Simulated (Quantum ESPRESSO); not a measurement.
**BP (F-43m): third-order response**

It takes space group F-43m (No. 216, cubic). Conventional cell: a = 4.487 Å, b = 4.487 Å, c = 4.487 Å, α = 90.00°, β = 90.00°, γ = 90.00°. Nearest to B lie 4 P at 1.94 Å. P has 4 B at 1.94 Å nearest. Farther neighbours are not listed.

```
B P
1.0
    -2.24355    0.00000    2.24355
     0.00000    2.24355    2.24355
    -2.24355    2.24355    0.00000
B P
1 1
Direct
  0.00000 0.00000 0.00000
  0.25000 0.25000 0.25000
```

```
method                                                                 : DFT LDA, scalar-relativistic, plane waves, PseudoDojo norm-conserving pseudopotentials
program                                                                : Quantum ESPRESSO 8.0 development, patched
settings of one run                                                    : cutoff 76 Ry, 12×12×12 k-mesh, fixed occupations, response threshold 1.00e-18, field response on, Raman on, q point (0, 0, 0)
notes                                                                  : These are harmonic frequencies at zero temperature: anharmonic shifts and linewidths and thermal expansion are left out.
space group after relaxation                                           : F-43m
volume per atom                                                        : 11.3 Å³
gap on the k-mesh                                                      : 1.16 eV
highest optical zone-centre mode (no LO-TO term)                       : 821.2 cm⁻¹
highest mode moved by the LO-TO term                                   : 828.6 cm⁻¹
mean high-frequency dielectric constant                                : 9.16
largest Born charge in size (third of the trace)                       : 0.645 e
mean static dielectric constant                                        : 9.33
imaginary optical modes at the zone centre (no q mesh in this session) : none
```

The largest Raman activity of BP (F-43m) lies at 821 cm⁻¹ and the strongest infrared line at 821 cm⁻¹ (transverse modes). At the LDA level the optical modes of BP (F-43m) at the zone centre (no LO-TO term) lie at 821 cm⁻¹.

Wall times in the study that this comes from, which may hold more runs than are used here (LDA, BP, 2 atoms), on shared hosts:

| program | run | k-mesh | cutoff | hardware | runs | wall time |
| --- | --- | --- | --- | --- | --- | --- |
| Quantum ESPRESSO's pw.x | SCF | 6×6×6 | 76 Ry | 4 MPI ranks of AMD EPYC (Zen 3) | 1 | 5 s |
| Quantum ESPRESSO's pw.x | cell relaxation | 10×10×10 | 91 Ry | 4 MPI ranks of AMD EPYC (Zen 3) | 1 | 42 s |
| Quantum ESPRESSO's pw.x | SCF | 12×12×12 | 76 Ry | 4 MPI ranks of AMD EPYC (Zen 3) | 1 | 13 s |
| Quantum ESPRESSO's ph.x | phonons by linear response | 12×12×12 | 76 Ry | 4 MPI ranks of AMD EPYC (Zen 3) | 1 | 6.1 min |
| Quantum ESPRESSO's dynmat.x | zone-centre modes, IR and Raman | 12×12×12 | 76 Ry | 1 thread of AMD EPYC (Zen 3) | 3 | 0.78 to 0.81 s each |
| Quantum ESPRESSO's dynmat.x | zone-centre modes, IR and Raman (altered settings) | 12×12×12 | 76 Ry | 1 thread of AMD EPYC (Zen 3) | 1 | 0.8 s |

Each time is that of one step. Some steps read the files of earlier runs, which need not all be listed here.

[Host names and launcher messages were left out of these logs when they were recorded.]

[Logs are printed without paths, hosts, clocks, repeated set-up lines and the standing remarks that a program may print on its own settings, such as how far it seeks lower states.]

[Hosts, paths, dates, database ids (printed as entryN), source tags and the programs' standing remarks are cut or masked in the printed files.]
